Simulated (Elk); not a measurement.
**Polar Kerr effect of NaGdF3**

Wanted: σ_xx, σ_xy and the Kerr angle of NaGdF3 with spin–orbit coupling.

Program: Elk 11.2.3 (patched build). Level of theory: LDA (Perdew-Wang); all-electron APW+lo, Dirac cores, scalar-relativistic bands with second-variational spin-orbit coupling. Results are calculated unless marked as measured.

## 1. The starting structure

The structure is cubic, space group Pm-3m (No. 221). Conventional cell: a = 4.785 Å, b = 4.785 Å, c = 4.785 Å, α = 90.00°, β = 90.00°, γ = 90.00°. Nearest to Na lie 12 F at 3.38 Å. Nearest to Gd lie 6 F at 2.39 Å. Nearest to F lie 2 Gd at 2.39 Å. invented: CsEuCl3 (Pm-3m) with Na for Cs, F for Cl, Gd for Eu. Farther neighbours and most contacts between anions are not listed.

The cell is a made-up one and need not be a known phase.

## 2. Ground state with spin–orbit coupling

In a ferromagnet the Kerr effect comes from exchange splitting and spin–orbit coupling together. The parallel order is imposed here; no other order was tried.

In this input [111] lies along z, the axis of the moments and of the light.

Moments are seeded by fields in the spheres (the last three columns under atoms), set against the wanted direction and reduced each loop.

File elk.in:

```
tasks
  0
  15

xctype
  3

rgkmax
  7.0

nempty
  14

swidth
  0.002

reducebf
  0.6

epsengy
  1e-05

maxscl
  100

lmaxi
  3

spinpol
  .true.

spinorb
  .true.

cmagz
  .true.

sppath
  './'

avec
  7.13169635535 -1.91093227908 5.22076407626
  -1.91093227908 7.13169635535 5.22076407626
  -5.22076407626 -5.22076407626 5.22076407626

atoms
  3
  'Na.in'
  1
  0.0000000000 0.0000000000 0.0000000000   0.000000 0.000000 0.000000
  'Gd.in'
  1
  0.5000000000 0.5000000000 0.5000000000   0.000000 0.000000 -0.375000
  'F.in'
  3
  0.5000000000 0.5000000000 0.0000000000   0.000000 0.000000 0.000000
  0.5000000000 0.0000000000 0.5000000000   0.000000 0.000000 0.000000
  0.0000000000 0.5000000000 0.5000000000   0.000000 0.000000 0.000000

ngridk
  4 4 4
```

Started as:

```
$ OMP_NUM_THREADS=4 elk
```

Numbers of over 12 decimals in the logs are rounded to 6 here.

The program printed:

```text
Warning(chksvso): spin-orbit splittings by the second variation are low [figures from our tests cut]: local-orbitals by j (lorbdm 7 and 8, zora) mend levels alone

--- INFO.OUT ---
┌─────────────────────────┐
│ Elk code version 11.2.3 │
└─────────────────────────┘

All units are atomic (Hartree, Bohr, etc.)

┌─────────────────────────────────────────────────┐
│ Ground-state run starting from atomic densities │
└─────────────────────────────────────────────────┘

Lattice vectors :
   7.131696355      -1.910932279       5.220764076
  -1.910932279       7.131696355       5.220764076
  -5.220764076      -5.220764076       5.220764076

Species : 1 (Na)
 parameters loaded from : Na.in
 name : sodium
 nuclear charge    :   -11.00000000
 electronic charge :    11.00000000
 atomic mass :    41907.78703
 muffin-tin radius :    2.200000000
 number of radial points in muffin-tin :    397
 inner part over the whole radius :   0.9883648912E-02
 number on inner part of muffin-tin    :    276
 approximate nuclear radius :   0.5574345702E-04
 number of mesh points to nuclear radius :    120
 atomic positions (lattice), magnetic fields (Cartesian) :
  1 :   0.00000000  0.00000000  0.00000000    0.00000000  0.00000000  0.00000000

Species : 2 (Gd)
 parameters loaded from : Gd.in
 name : gadolinium
 nuclear charge    :   -64.00000000
 electronic charge :    64.00000000
 atomic mass :    286649.2145
 muffin-tin radius :    2.608266685
 number of radial points in muffin-tin :    697
 inner part over the whole radius :   0.9846885137E-02
 number on inner part of muffin-tin    :    498
 approximate nuclear radius :   0.9600684756E-04
 number of mesh points to nuclear radius :    257
 atomic positions (lattice), magnetic fields (Cartesian) :
  1 :   0.50000000  0.50000000  0.50000000    0.00000000  0.00000000 -0.37500000

Species : 3 (F)
 parameters loaded from : F.in
 name : fluorine
 nuclear charge    :   -9.000000000
 electronic charge :    9.000000000
 atomic mass :    34631.97045
 muffin-tin radius :    1.863047632
 number of radial points in muffin-tin :    297
 inner part over the whole radius :   0.9917805979E-02
 number on inner part of muffin-tin    :    205
 approximate nuclear radius :   0.5278478738E-04
 number of mesh points to nuclear radius :     88
 atomic positions (lattice), magnetic fields (Cartesian) :
  1 :   0.50000000  0.50000000  0.00000000    0.00000000  0.00000000  0.00000000
  2 :   0.50000000  0.00000000  0.50000000    0.00000000  0.00000000  0.00000000
  3 :   0.00000000  0.50000000  0.50000000    0.00000000  0.00000000  0.00000000

Total number of atoms per unit cell :    5
Total muffin-tin volume :    200.1898146
 ratio of muffin-tin to unit cell volume :   0.2707434078

Spin treatment :
 spin-polarised
 spin-orbit coupling
 global magnetic field (Cartesian) :    0.000000000       0.000000000       0.000000000
 collinear magnetisation in z-direction

Number of Bravais lattice symmetries :   48
Number of crystal symmetries         :    6
Crystal has inversion symmetry
Real symmetric eigensolver will be used

k-point grid :      4     4     4
k-point offset :    0.000000000       0.000000000       0.000000000
k-point set is reduced with full crystal symmetry group
Total number of k-points :       14

Muffin-tin radius times maximum |G+k| :    7.000000000
 using average radius
Maximum |G+k| for APW functions       :    3.366223070
Maximum (1/2)|G+k|²                   :    5.665728878
Maximum |G| for potential and density :    12.00000000
Constant for pseudocharge density :    8
 order of it for each species :   15  15  15
 order of it for pair densities of each species (exact exchange by exxq0 0: 15) :   11  15   7
Radial integration step length :    1

G-vector grid sizes :     35    35    35
Number of G-vectors :    21631

Maximum angular momentum used for
 APW functions            :    8
 outer part of muffin-tin :    6
 inner part of muffin-tin :    3

Number of empty states         :     70
Total number of valence states :    190
Total number of core states    :     54

Third-order local-orbitals added for an l without core states : T
Total number of local-orbitals :     78

Exchange-correlation functional :      3     0     0
 Perdew-Wang/Ceperley-Alder, Phys. Rev. B 45, 13244 (1992)
 gradient requirement :    0
 local density approximation (LDA)

Smearing type :    3
 Fermi-Dirac
Smearing width :   0.2000000000E-02
Effective electronic temperature (K) :    631.5500496

Mixing type :    3
 Broyden mixing, J. Phys. A: Math. Gen. 17, L317 (1984)

Kohn-Sham potential initialised from atomic data

┌──────────────────────────────┐
│ Self-consistent loop started │
└──────────────────────────────┘

┌─────────────────┐
│ Loop number : 1 │
└─────────────────┘

Energies :
 Fermi                       :    -0.41973056028140E-01
 sum of occupied eigenvalues :     -7198.9134137672
 electron kinetic            :      12769.224610533
 core electron kinetic       :      12408.797393729
 Coulomb                     :     -24214.933838156
 Coulomb potential           :     -19522.271936535
 nuclear-nuclear             :     -815.25728941320
 electron-nuclear            :     -27289.653960188
 Hartree                     :      3889.9774114450
 Madelung                    :     -14453.797869889
 xc potential                :     -445.38096210870
 xc effective B-field        :    -0.473121
 external B-field            :      0.000000
 exchange                    :     -278.63964471695
 correlation                 :     -9.205254
 electron entropic           :    -0.25486618927541E-02
 total energy                :     -11733.556674657
 (external B-field energy excluded from total)

Density of states at Fermi energy :    194.9340360
 (states/Hartree/unit cell)

Estimated indirect band gap :   0.1996608358E-02
 from k-point 1 to k-point 14
Estimated direct band gap   :   0.4321478722E-02
 at k-point 14

Charges :
 core                        :    54.00000000
 valence                     :    48.00000000
 interstitial                :    3.032782590
 muffin-tins (core leakage)
  species : 1 (Na)
   atom 1                    :    9.922102059     ( -0.1555072446E-05)
  species : 2 (Gd)
   atom 1                    :    62.05653645     (  0.3071916257E-04)
  species : 3 (F)
   atom 1                    :    8.996192966     ( -0.4640561987E-05)
   atom 2                    :    8.996192966     ( -0.4640561987E-05)
   atom 3                    :    8.996192966     ( -0.4640561987E-05)
 total in muffin-tins        :    98.96721741
 total calculated charge     :    101.9995325
 total charge                :    102.0000000
 error                       :   0.4674991437E-03

Moments :
 interstitial                :   0.2272897519E-01
 muffin-tins
  species : 1 (Na)
   atom 1                    :   0.1097020154E-04
  species : 2 (Gd)
   atom 1                    :    5.927993398
  species : 3 (F)
   atom 1                    :  -0.2615782841E-02
   atom 2                    :  -0.2615782841E-02
   atom 3                    :  -0.2615782841E-02
 total in muffin-tins        :    5.920157020
 total moment                :    5.942885995

[... earlier loops left out ...]

┌──────────────────┐
│ Loop number : 23 │
└──────────────────┘

Energies :
 Fermi                       :     0.113752
 sum of occupied eigenvalues :     -7184.3375378229
 electron kinetic            :      12748.371952848
 core electron kinetic       :      12408.709861572
 Coulomb                     :     -24195.561626248
 Coulomb potential           :     -19553.684379005
 nuclear-nuclear             :     -815.25728941320
 electron-nuclear            :     -27219.420460807
 Hartree                     :      3839.1161239724
 Madelung                    :     -14418.719436746
 xc potential                :     -378.46314006716
 xc effective B-field        :    -0.561972
 external B-field            :      0.000000
 exchange                    :     -276.75614532394
 correlation                 :     -9.132484
 electron entropic           :    -0.23787177119365E-02
 total energy                :     -11733.080680985
 (external B-field energy excluded from total)

Density of states at Fermi energy :    168.9848203
 (states/Hartree/unit cell)

Estimated indirect band gap :   0.1142921508E-01
 from k-point 6 to k-point 14
Estimated direct band gap   :   0.1387320718E-01
 at k-point 6

Charges :
 core                        :    54.00000000
 valence                     :    48.00000000
 interstitial                :    4.193295167
 muffin-tins (core leakage)
  species : 1 (Na)
   atom 1                    :    9.992208977     ( -0.1555072435E-05)
  species : 2 (Gd)
   atom 1                    :    61.58579670     (  0.3401237609E-04)
  species : 3 (F)
   atom 1                    :    8.742899720     ( -0.4640535616E-05)
   atom 2                    :    8.742899720     ( -0.4640535616E-05)
   atom 3                    :    8.742899720     ( -0.4640535616E-05)
 total in muffin-tins        :    97.80670483
 total calculated charge     :    101.9995774
 total charge                :    102.0000000
 error                       :   0.4225751829E-03

Moments :
 interstitial                :   0.4273492596E-01
 muffin-tins
  species : 1 (Na)
   atom 1                    :  -0.8670957261E-03
  species : 2 (Gd)
   atom 1                    :    6.529951852
  species : 3 (F)
   atom 1                    :  -0.3734913678E-02
   atom 2                    :  -0.3734913678E-02
   atom 3                    :  -0.3734913678E-02
 total in muffin-tins        :    6.517880015
 total moment                :    6.560614941

┌──────────────────────────────┐
│ Self-consistent loop stopped │
└──────────────────────────────┘

Wrote STATE.OUT
```

It took 82 s on 4 threads of Arm Neoverse V2, shared host; peak memory 0.37 GiB.

Spin moment in the muffin-tin sphere by atom:

```csv
atom,spin moment in the muffin-tin sphere (μB)
Na1,0.00
Gd2,6.53
F3,0.00
F4,0.00
F5,0.00
```

Read from the output:

- density of states at the Fermi level: 6.210 states/eV/cell
- moment between the spheres: 0.04274 μB
- magnetization: 6.561 μB
- final state: ferromagnetic

After 23 cycles the largest moment stands at 6.53 μB.

Orbital moment <L> in the sphere by atom:

```csv
atom,x (μB),y (μB),z (μB),size
Na1,0.000,0.000,0.000,0.000
Gd2,0.000,0.000,0.806,0.806
F3,0.000,0.000,0.000,0.001
F4,0.000,0.000,0.000,0.001
F5,0.000,0.000,0.000,0.001
```

## 3. States and momentum matrix elements on a finer mesh

Optical spectra need more k points than the density, so the states are solved once on a finer mesh in the saved potential.

elk.in, as its differences from that of step 2:

```diff
@@ -1,4 +1,4 @@
 tasks
-  0
-  15
+  1
+  120
 
@@ -23,3 +23,3 @@
 maxscl
-  100
+  1
 
@@ -52,3 +52,3 @@
   1
-  0.5000000000 0.5000000000 0.5000000000   0.000000 0.000000 -0.375000
+  0.5000000000 0.5000000000 0.5000000000   0.000000 0.000000 -0.000375
   'F.in'
@@ -60,2 +60,2 @@
 ngridk
-  4 4 4
+  7 7 7
```

Started as:

```
$ OMP_NUM_THREADS=4 elk
```

The program printed:

```text
Warning(chksvso): spin-orbit splittings by the second variation are low [figures from our tests cut]: local-orbitals by j (lorbdm 7 and 8, zora) mend levels alone

--- INFO.OUT ---
┌─────────────────────────┐
│ Elk code version 11.2.3 │
└─────────────────────────┘

All units are atomic (Hartree, Bohr, etc.)

┌──────────────────────────────────────────┐
│ Ground-state run resuming from STATE.OUT │
└──────────────────────────────────────────┘

Lattice vectors :
   7.131696355      -1.910932279       5.220764076
  -1.910932279       7.131696355       5.220764076
  -5.220764076      -5.220764076       5.220764076

Species : 1 (Na)
 muffin-tin radius :    2.200000000
 atomic positions (lattice), magnetic fields (Cartesian) :
  1 :   0.00000000  0.00000000  0.00000000    0.00000000  0.00000000  0.00000000

Species : 2 (Gd)
 muffin-tin radius :    2.608266685
 atomic positions (lattice), magnetic fields (Cartesian) :
  1 :   0.50000000  0.50000000  0.50000000    0.00000000  0.00000000  0.00000000

Species : 3 (F)
 muffin-tin radius :    1.863047632
 atomic positions (lattice), magnetic fields (Cartesian) :
  1 :   0.50000000  0.50000000  0.00000000    0.00000000  0.00000000  0.00000000
  2 :   0.50000000  0.00000000  0.50000000    0.00000000  0.00000000  0.00000000
  3 :   0.00000000  0.50000000  0.50000000    0.00000000  0.00000000  0.00000000

Total number of atoms per unit cell :    5
Total muffin-tin volume :    200.1898146
 ratio of muffin-tin to unit cell volume :   0.2707434078

Spin treatment :
 spin-polarised
 spin-orbit coupling
 global magnetic field (Cartesian) :    0.000000000       0.000000000       0.000000000
 collinear magnetisation in z-direction

Number of Bravais lattice symmetries :   48
[...]
electron-nuclear            :     -27223.918661598
 Hartree                     :      3842.6164075016
 Madelung                    :     -14420.965585646
 xc potential                :     -382.01248231216
 xc effective B-field        :    -0.551373
 external B-field            :      0.000000
 exchange                    :     -276.83457691778
 correlation                 :     -9.135830
 electron entropic           :    -0.27242138926821E-02
 total energy                :     -11733.111940905
 (external B-field energy excluded from total)

Density of states at Fermi energy :    200.2994115
 (states/Hartree/unit cell)

Estimated indirect band gap :   0.1175307450E-02
 from k-point 15 to k-point 59
Estimated direct band gap   :   0.3145445114E-02
 at k-point 15

Charges :
 core                        :    54.00000000
 valence                     :    48.00000000
 interstitial                :    4.147848084
 muffin-tins (core leakage)
  species : 1 (Na)
   atom 1                    :    9.986442520     ( -0.1555072449E-05)
  species : 2 (Gd)
   atom 1                    :    61.64362446     (  0.3401237490E-04)
  species : 3 (F)
   atom 1                    :    8.740694978     ( -0.4640535384E-05)
   atom 2                    :    8.740694978     ( -0.4640535384E-05)
   atom 3                    :    8.740694978     ( -0.4640535384E-05)
 total in muffin-tins        :    97.85215192
 total calculated charge     :    101.9995731
 total charge                :    102.0000000
 error                       :   0.4268670423E-03

Moments :
 interstitial                :   0.4880687831E-01
 muffin-tins
  species : 1 (Na)
   atom 1                    :   0.1477615370E-03
  species : 2 (Gd)
   atom 1                    :    6.470894103
  species : 3 (F)
   atom 1                    :  -0.3570224100E-02
   atom 2                    :  -0.3570224100E-02
   atom 3                    :  -0.3570224100E-02
 total in muffin-tins        :    6.460331192
 total moment                :    6.509138070

┌──────────────────────────────┐
│ Self-consistent loop stopped │
└──────────────────────────────┘
```

Wall time 40 s (4 threads); peak memory 0.8 GiB; 2.7 min of CPU time.

This step gave:

```
magnetization  : 6.509 μB
largest moment : 6.471 μB
```

## 4. Optics with a broadening of 0.30 eV

The broadening stands for the lifetime of the excited states; it lowers and widens the peaks.

elk.in, as its differences from that of step 3:

```diff
@@ -1,4 +1,4 @@
 tasks
-  1
-  120
+  121
+  122
 
@@ -14,3 +14,3 @@
 swidth
-  0.002
+  0.011
 
@@ -23,3 +23,3 @@
 maxscl
-  1
+  100
 
@@ -35,2 +35,5 @@
 cmagz
+  .true.
+
+intraband
   .true.
@@ -61 +64,10 @@
   7 7 7
+
+wplot
+  240 100 0
+  0.00000 0.30000
+
+optcomp
+  1 1
+  1 2
+  3 3
```

Started as:

```
$ OMP_NUM_THREADS=4 elk
```

The program printed:

```text
┌─────────────────────────────────┐
│ Elk code version 11.2.3 started │
└─────────────────────────────────┘

┌────────────────────┐
│ Current task : 121 │
└────────────────────┘

Info(checkmt): changed muffin-tin radius of species 2 (Gd) from   2.8000 to   2.6083
Info(checkmt): changed muffin-tin radius of species 3 (F) from   2.0000 to   1.8630

Info(dielectric):
 dielectric tensor written to EPSILON_ij.OUT
 optical conductivity written to SIGMA_ij.OUT
 plasma frequency written to PLASMA_ij.OUT
 for components
  i = 1, j = 1
  i = 1, j = 2
  i = 3, j = 3

┌────────────────────┐
│ Current task : 122 │
└────────────────────┘

Warning(chksvso): spin-orbit splittings by the second variation are low [figures from our tests cut]: local-orbitals by j (lorbdm 7 and 8, zora) mend levels alone

Info(dielectric):
 dielectric tensor written to EPSILON_ij.OUT
 optical conductivity written to SIGMA_ij.OUT
 plasma frequency written to PLASMA_ij.OUT
 for components
  i = 1, j = 1
  i = 1, j = 2

Info(moke):
 complex Kerr angle in degrees written to KERR.OUT

┌──────────────────┐
│ Elk code stopped │
└──────────────────┘
```

The job ended after 26 s (4 threads; peak memory 0.06 GiB; 1.8 min of CPU time).

(Part 1 of 2 ends here.)

[Logs and program files are shortened in this print: banners, set-up blocks, solver, clock and traceback lines can be left out without a mark of their own.]

[Logs are printed without paths, hosts, clocks, repeated set-up lines and the standing remarks that a program may print on its own settings, such as how far it seeks lower states.]

[Hosts, paths, dates, database ids (printed as entryN), source tags and the programs' standing remarks are cut or masked in the printed files.]

[Where a cell is said to come from a database of computed structures, the database is the Materials Project.]
